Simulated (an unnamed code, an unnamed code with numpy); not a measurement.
## KTaO3: deformation potentials from strained cells

What does a small strain do to the gap and valleys of KTaO3? The cell was relaxed beforehand at this level; its volume lies 0.3 % under that of the starting entry.

Method: DFT PBEsol, scalar-relativistic, plane waves, PAW; PAW set soft_1, in the unnamed code.

Report form: the programs' logs are mostly left out.

### Step 1. The starting structure

Symmetry: Pm-3m, No. 221, cubic system. Conventional cell: a = 3.984 Å, b = 3.984 Å, c = 3.984 Å, α = 90.00°, β = 90.00°, γ = 90.00°. Nearest to K lie 12 O at 2.82 Å. Ta has 6 O at 1.99 Å nearest. Nearest to O lie 2 Ta at 1.99 Å and 4 K at 2.82 Å. Farther neighbours and most contacts between anions are not listed.

### Step 2. Tighter thresholds

The runs that follow take small differences, which need a base closer to rest than an ordinary relaxation gives.

The input, input.yaml:

```yaml
crystal:
  lattice:
    - [3.9841843831, 0.0, 0.0]
    - [0.0, 3.9841843831, 0.0]
    - [0.0, 0.0, 3.9841843831]
  atoms:
    - { symbol: K, position: [0.5, 0.5, 0.5] }
    - { symbol: Ta, position: [0.0, 0.0, 0.0] }
    - { symbol: O, position: [0.5, 0.0, 0.0] }
    - { symbol: O, position: [0.0, 0.5, 0.0] }
    - { symbol: O, position: [0.0, 0.0, 0.5] }
kpoints:
  mp_grid: { grid: [6, 6, 6] }
hamiltonian:
  xc: pbesol
  pseudopotentials: { kind: paw, paw: { folder: soft_1 }, xc_functional: pbe }
scf:
  occupations: { method: fixed }
output:
  forces: true
  stress: true
  eigenvalues: true
  write_density: true
  write_potential: true
  elf: true
  volumetric_format: npy
basis:
  ecutwfc: 600.0
relax:
  adjacent_minimum: "off"
  f_tol: 0.001
  max_steps: 60
  cell: { stress_tol: 0.01 }
```

Launch:

```console
$ dft run input.yaml --threads 4 --pin off --max-ram 10240MiB --backend cpu --events-out ev --progress --plain --runs-dir out
```

It took 1.8 s on 4 threads of Arm Neoverse V2, shared host; peak memory 0.41 GiB; 6.1 s of CPU time.

Little changed from the start: no atom moved by 0.005 Å and no cell edge by 0.1 %.

Numbers from this step:

- free energy: -13012.0415 eV
- pressure: -5.82e-4 GPa
- energy per atom: -2602.4083 eV
- volume per atom: 12.65 Å³/atom
- VBM k: -0.5, -0.5, -0.5
- CBM k: 0, 0, 0
- gap on the ground-state mesh: 2.145 eV
- direct gap on the ground-state mesh: 2.771 eV

### Step 3. Effective masses

The curvature is taken from levels at small steps around each extremum, in 13 directions and at two step lengths.

input.yaml, the sections that differ from step 2:

```yaml
scf:
  occupations: { method: gaussian, width: 0.01 }
  n_extra_bands: 11
output:
  eigenvalues: true
  eigenstates:
    kpoints:
      - [0.0, 0.0, 0.0]
      - [0.005072821, 0.0, 0.0]
      - [0.0, 0.005072821, 0.0]
      - [0.0, 0.0, 0.005072821]
      - [0.003587026, 0.003587026, 0.0]
      - [0.003587026, -0.003587026, 0.0]
      - [0.003587026, 0.0, 0.003587026]
      - [0.003587026, 0.0, -0.003587026]
      [... 98 more points cut here ...]
checkpoint:
  read: start.run
  write: ck
  compress: false
  write_wavefunctions: false
  write_every: 100000
# crystal, kpoints, hamiltonian, basis: as in step 2
# relax: removed
```

Wall time 2.8 s (4 threads); peak memory 0.44 GiB.

Numbers from this step:

- gap: 2.145 eV
- least direct gap at the extrema: 2.771 eV

Principal masses from central differences at 0.008 and 0.03 1/Å; none where several bands meet, where no mass tensor could be fitted or where the gap at the point is too small for a parabola. Band extrema:

| band | point | k1 | k2 | k3 | valleys in the zone | degeneracy | E - E_VBM (eV) | direct gap there (eV) | m1 (m_e) | m2 (m_e) | m3 (m_e) | DOS mass of one valley (m_e) | conductivity mass (m_e) | non-parabolicity (1/eV) |
| --- | --- | --- | --- | --- | --- | --- | --- | --- | --- | --- | --- | --- | --- | --- |
| conduction | Γ | 0 | 0 | 0 | 1 | 3 | 2.145 | 2.771 | - | - | - | - | - | - |
| valence | R | -0.5 | -0.5 | -0.5 | 1 | 3 | 0 | 6.517 | - | - | - | - | - | - |

The refined gap is 2.145 eV, within a few meV of the value on the ground-state mesh. The valence top is threefold here, which spin–orbit coupling would split.

### Step 4. Strained cell: uniform, +0.5 %

Uniform scaling of the cell gives the volume potentials and the stiffness against it.

The cell differs from the one that the last finished run ended in (a 3.984 → 4.004 Å, b 3.984 → 4.004 Å, c 3.984 → 4.004 Å).

input.yaml, the sections that differ from step 3:

```yaml
crystal:
  lattice:
    - [4.004105305, 0.0, 0.0]
    - [0.0, 4.004105305, 0.0]
    - [0.0, 0.0, 4.004105305]
  atoms:
    - { symbol: K, position: [0.5, 0.5, 0.5] }
    - { symbol: Ta, position: [0.0, 0.0, 0.0] }
    - { symbol: O, position: [0.5, 0.0, 0.0] }
    - { symbol: O, position: [0.0, 0.5, 0.0] }
    - { symbol: O, position: [0.0, 0.0, 0.5] }
scf:
  occupations: { method: gaussian, width: 0.01 }
  n_extra_bands: 9
output:
  forces: true
  stress: true
  eigenvalues: true
  eigenstates: { kpoints: [[0.0, 0.0, 0.0], [0.5, 0.5, 0.5]] }
  write_potential: true
  volumetric_format: npy
# kpoints, hamiltonian, basis: as in step 3
# checkpoint: removed
```

Wall time 1.1 s (4 threads); peak memory 0.41 GiB; 3.8 s of CPU time.

From the run's Fermi level; bands 1 to 20 are filled. Levels at the listed points:

| k1 | k2 | k3 | band 18 (eV) | band 19 (eV) | band 20 (eV) | band 21 (eV) | band 22 (eV) | band 23 (eV) |
| --- | --- | --- | --- | --- | --- | --- | --- | --- |
| 0 | 0 | 0 | -1.689 | -1.689 | -1.689 | 1.056 | 1.056 | 1.056 |
| 0.5 | 0.5 | 0.5 | -1.056 | -1.056 | -1.056 | 5.325 | 5.325 | 5.325 |

The pressure is -2.95 GPa.

The run ends at a pressure of -2.95 GPa.

### Step 5. Strained cell: uniform, -0.5 %

The opposite sign, so that central differences cancel the even orders.

The cell differs from the one that the last finished run ended in (a 4.004 → 3.964 Å, b 4.004 → 3.964 Å, c 4.004 → 3.964 Å).

Edit input.yaml of step 4 so:

```diff
@@ -2,5 +2,5 @@
   lattice:
-    - [4.004105305, 0.0, 0.0]
-    - [0.0, 4.004105305, 0.0]
-    - [0.0, 0.0, 4.004105305]
+    - [3.9642634612, 0.0, 0.0]
+    - [0.0, 3.9642634612, 0.0]
+    - [0.0, 0.0, 3.9642634612]
   atoms:
```

Run time: 1.1 s. Hardware: 4 threads; peak memory 0.41 GiB.

From the run's Fermi level; bands 1 to 20 are filled. Levels at the listed points:

| k1 | k2 | k3 | band 18 (eV) | band 19 (eV) | band 20 (eV) | band 21 (eV) | band 22 (eV) | band 23 (eV) |
| --- | --- | --- | --- | --- | --- | --- | --- | --- |
| 0 | 0 | 0 | -1.706 | -1.706 | -1.706 | 1.088 | 1.088 | 1.088 |
| 0.5 | 0.5 | 0.5 | -1.088 | -1.088 | -1.088 | 5.566 | 5.566 | 5.566 |

The pressure is 3.17 GPa.

The run ends at a pressure of 3.17 GPa.

### Step 6. Strained cell: along z, +0.5 %

A stretch along z lowers the symmetry: it can split degenerate edges and shift valleys on the z axis against those on x and y.

The cell differs from the one that the last finished run ended in (a 3.964 → 3.984 Å, b 3.964 → 3.984 Å, c 3.964 → 4.004 Å).

Edit input.yaml of step 5 so:

```diff
@@ -2,5 +2,5 @@
   lattice:
-    - [3.9642634612, 0.0, 0.0]
-    - [0.0, 3.9642634612, 0.0]
-    - [0.0, 0.0, 3.9642634612]
+    - [3.9841843831, 0.0, 0.0]
+    - [0.0, 3.9841843831, 0.0]
+    - [0.0, 0.0, 4.004105305]
   atoms:
```

Run time: 1.9 s. Hardware: 4 threads; peak memory 0.44 GiB; 6.7 s of CPU time.

From the run's Fermi level; bands 1 to 20 are filled. Levels at the listed points:

| k1 | k2 | k3 | band 18 (eV) | band 19 (eV) | band 20 (eV) | band 21 (eV) | band 22 (eV) | band 23 (eV) |
| --- | --- | --- | --- | --- | --- | --- | --- | --- |
| 0 | 0 | 0 | -1.699 | -1.693 | -1.693 | 1.065 | 1.065 | 1.072 |
| 0.5 | 0.5 | 0.5 | -1.072 | -1.065 | -1.065 | 5.39 | 5.39 | 5.433 |

At this level the gap is 2.13 eV on the k-mesh of the self-consistent run, which can miss the band edges.

### Step 7. Strained cell: along z, -0.5 %

The cell differs from the one that the last finished run ended in (c 4.004 → 3.964 Å).

Edit input.yaml of step 6 so:

```diff
@@ -4,3 +4,3 @@
     - [0.0, 3.9841843831, 0.0]
-    - [0.0, 0.0, 4.004105305]
+    - [0.0, 0.0, 3.9642634612]
   atoms:
```

Wall time 1.9 s (4 threads); peak memory 0.44 GiB.

From the run's Fermi level; bands 1 to 20 are filled. Levels at the listed points:

| k1 | k2 | k3 | band 18 (eV) | band 19 (eV) | band 20 (eV) | band 21 (eV) | band 22 (eV) | band 23 (eV) |
| --- | --- | --- | --- | --- | --- | --- | --- | --- |
| 0 | 0 | 0 | -1.703 | -1.703 | -1.697 | 1.073 | 1.08 | 1.08 |
| 0.5 | 0.5 | 0.5 | -1.08 | -1.08 | -1.073 | 5.455 | 5.5 | 5.5 |

The run ends at a pressure of 1.04 GPa.

### Step 8. Strained cell: shear along [111], +0.5 %

A shear along [111] gives the trigonal potential and C44.

The cell differs from the one that the last finished run ended in (c 3.964 → 3.984 Å, α 90.0 → 89.4°, β 90.0 → 89.4°, γ 90.0 → 89.4°).

Edit input.yaml of step 7 so:

```diff
@@ -2,5 +2,5 @@
   lattice:
-    - [3.9841843831, 0.0, 0.0]
-    - [0.0, 3.9841843831, 0.0]
-    - [0.0, 0.0, 3.9642634612]
+    - [3.9841843831, 0.0199209219, 0.0199209219]
+    - [0.0199209219, 3.9841843831, 0.0199209219]
+    - [0.0199209219, 0.0199209219, 3.9841843831]
   atoms:
```

Run time: 1.6 s. Hardware: 4 threads; peak memory 0.43 GiB.

From the run's Fermi level; bands 1 to 20 are filled. Levels at the listed points:

| k1 | k2 | k3 | band 18 (eV) | band 19 (eV) | band 20 (eV) | band 21 (eV) | band 22 (eV) | band 23 (eV) |
| --- | --- | --- | --- | --- | --- | --- | --- | --- |
| 0 | 0 | 0 | -1.733 | -1.67 | -1.67 | 1.062 | 1.062 | 1.105 |
| 0.5 | 0.5 | 0.5 | -1.074 | -1.062 | -1.062 | 5.431 | 5.431 | 5.48 |

The run ends at a pressure of 0.01 GPa.

### Step 9. Strained cell: shear along [111], -0.5 %

The cell differs from the one that the last finished run ended in (α 89.4 → 90.6°, β 89.4 → 90.6°, γ 89.4 → 90.6°).

Edit input.yaml of step 8 so:

```diff
@@ -2,5 +2,5 @@
   lattice:
-    - [3.9841843831, 0.0199209219, 0.0199209219]
-    - [0.0199209219, 3.9841843831, 0.0199209219]
-    - [0.0199209219, 0.0199209219, 3.9841843831]
+    - [3.9841843831, -0.0199209219, -0.0199209219]
+    - [-0.0199209219, 3.9841843831, -0.0199209219]
+    - [-0.0199209219, -0.0199209219, 3.9841843831]
   atoms:
```

Elapsed: 1.6 s, on 4 threads; peak memory 0.42 GiB; 5.5 s of CPU time.

From the run's Fermi level; bands 1 to 20 are filled. Levels at the listed points:

| k1 | k2 | k3 | band 18 (eV) | band 19 (eV) | band 20 (eV) | band 21 (eV) | band 22 (eV) | band 23 (eV) |
| --- | --- | --- | --- | --- | --- | --- | --- | --- |
| 0 | 0 | 0 | -1.703 | -1.703 | -1.647 | 1.052 | 1.097 | 1.097 |
| 0.5 | 0.5 | 0.5 | -1.064 | -1.064 | -1.052 | 5.419 | 5.471 | 5.471 |

The run ends at a pressure of 0.01 GPa.

### Step 10. Deformation potentials

Levels of different cells share no zero. Differences between bands need none; single edges are taken against the potential at the nuclei and a deep semicore band.

This step: DFT PBEsol, scalar-relativistic, plane waves, PAW; PAW set soft_1 (unnamed code with numpy post-processing).

This step gave:

```
bulk modulus                            : 203.7 GPa
conduction volume potential             : 3.938 eV, from the deepest semicore band
valence volume potential                : 6.06 eV, from the deepest semicore band
C11                                     : 454.7 GPa
C12                                     : 78.1 GPa
C44                                     : 99.8 GPa
effective acoustic potentials           : 3.94 eV, electrons, as the scattering model takes them: the volume part, with a shear part where a uniaxial potential or b and d were obtained; below cubic symmetry the r.m.s. over the strain directions that were run, each counted once
volume deformation potential of the gap : -2.122 eV, dE_gap/dlnV
pressure coefficient of the gap         : 10.4 meV/GPa
```

Central differences at +-0.005; hydro per unit volume strain; trig: xy = yz = xz; mean over a degenerate set; potential at the nuclei: smooth potential under a Gaussian of 0.2 Å, mean over atoms; neither reference gives absolute potentials. Deformation, by row:

| strain | band | point | kx (Å⁻¹) | ky (Å⁻¹) | kz (Å⁻¹) | dE/d(strain), from the electrostatic potential at the nuclei (eV) | the same from the deepest semicore band (eV) | lowest branch less the mean (eV) | highest branch less the mean (eV) |
| --- | --- | --- | --- | --- | --- | --- | --- | --- | --- |
| hydro | conduction | Γ | 0 | 0 | 0 | 0.191 | 3.938 | 0 | 0 |
| hydro | valence | R | -0.789 | -0.789 | -0.789 | 2.313 | 6.06 | 0 | 0 |
| zz | conduction | Γ | 0 | 0 | 0 | 0.191 | 3.938 | -0.465 | 0.931 |
| zz | valence | R | -0.789 | -0.789 | -0.789 | 2.315 | 6.063 | -0.921 | 0.461 |
| trig | conduction | Γ | 0 | 0 | 0 | 0 | 0 | -2.929 | 5.858 |
| trig | valence | R | -0.789 | -0.789 | -0.789 | 0 | 0 | -1.574 | 0.787 |

One per cent more volume, by uniform scaling, moves the gap of 2.15 eV by -21 meV.

### Step 11. Summary of results

* bulk modulus: 203.7 GPa
* conduction volume potential: 3.938 eV, from the deepest semicore band
* valence volume potential: 6.06 eV, from the deepest semicore band
* C11: 454.7 GPa
* C12: 78.1 GPa
* C44: 99.8 GPa
* effective acoustic potentials: 3.94 eV, electrons, as the scattering model takes them: the volume part, with a shear part where a uniaxial potential or b and d were obtained; below cubic symmetry the r.m.s. over the strain directions that were run, each counted once
* volume deformation potential of the gap: -2.122 eV, dE_gap/dlnV
* pressure coefficient of the gap: 10.4 meV/GPa

The gap changes by -2.12 eV per unit of uniform volume strain, and by 10 meV per GPa of hydrostatic pressure. Uniform shrinking of the cell opens the gap. Differences between bands need no reference. Shifts of a single edge depend on the reference, and neither one used here is absolute. Spin–orbit coupling is left out, which can shift and split bands of the heavier elements. The PAW files were made for PBE, whichever functional acts on the valence electrons.

[Launcher and loader lines and one remark on files are left out of these logs.]

[Logs are printed without paths, hosts, clocks, repeated set-up lines and the standing remarks that a program may print on its own settings, such as how far it seeks lower states.]

[Hosts, paths, dates, database ids (printed as entryN), source tags and the programs' standing remarks are cut or masked in the printed files.]
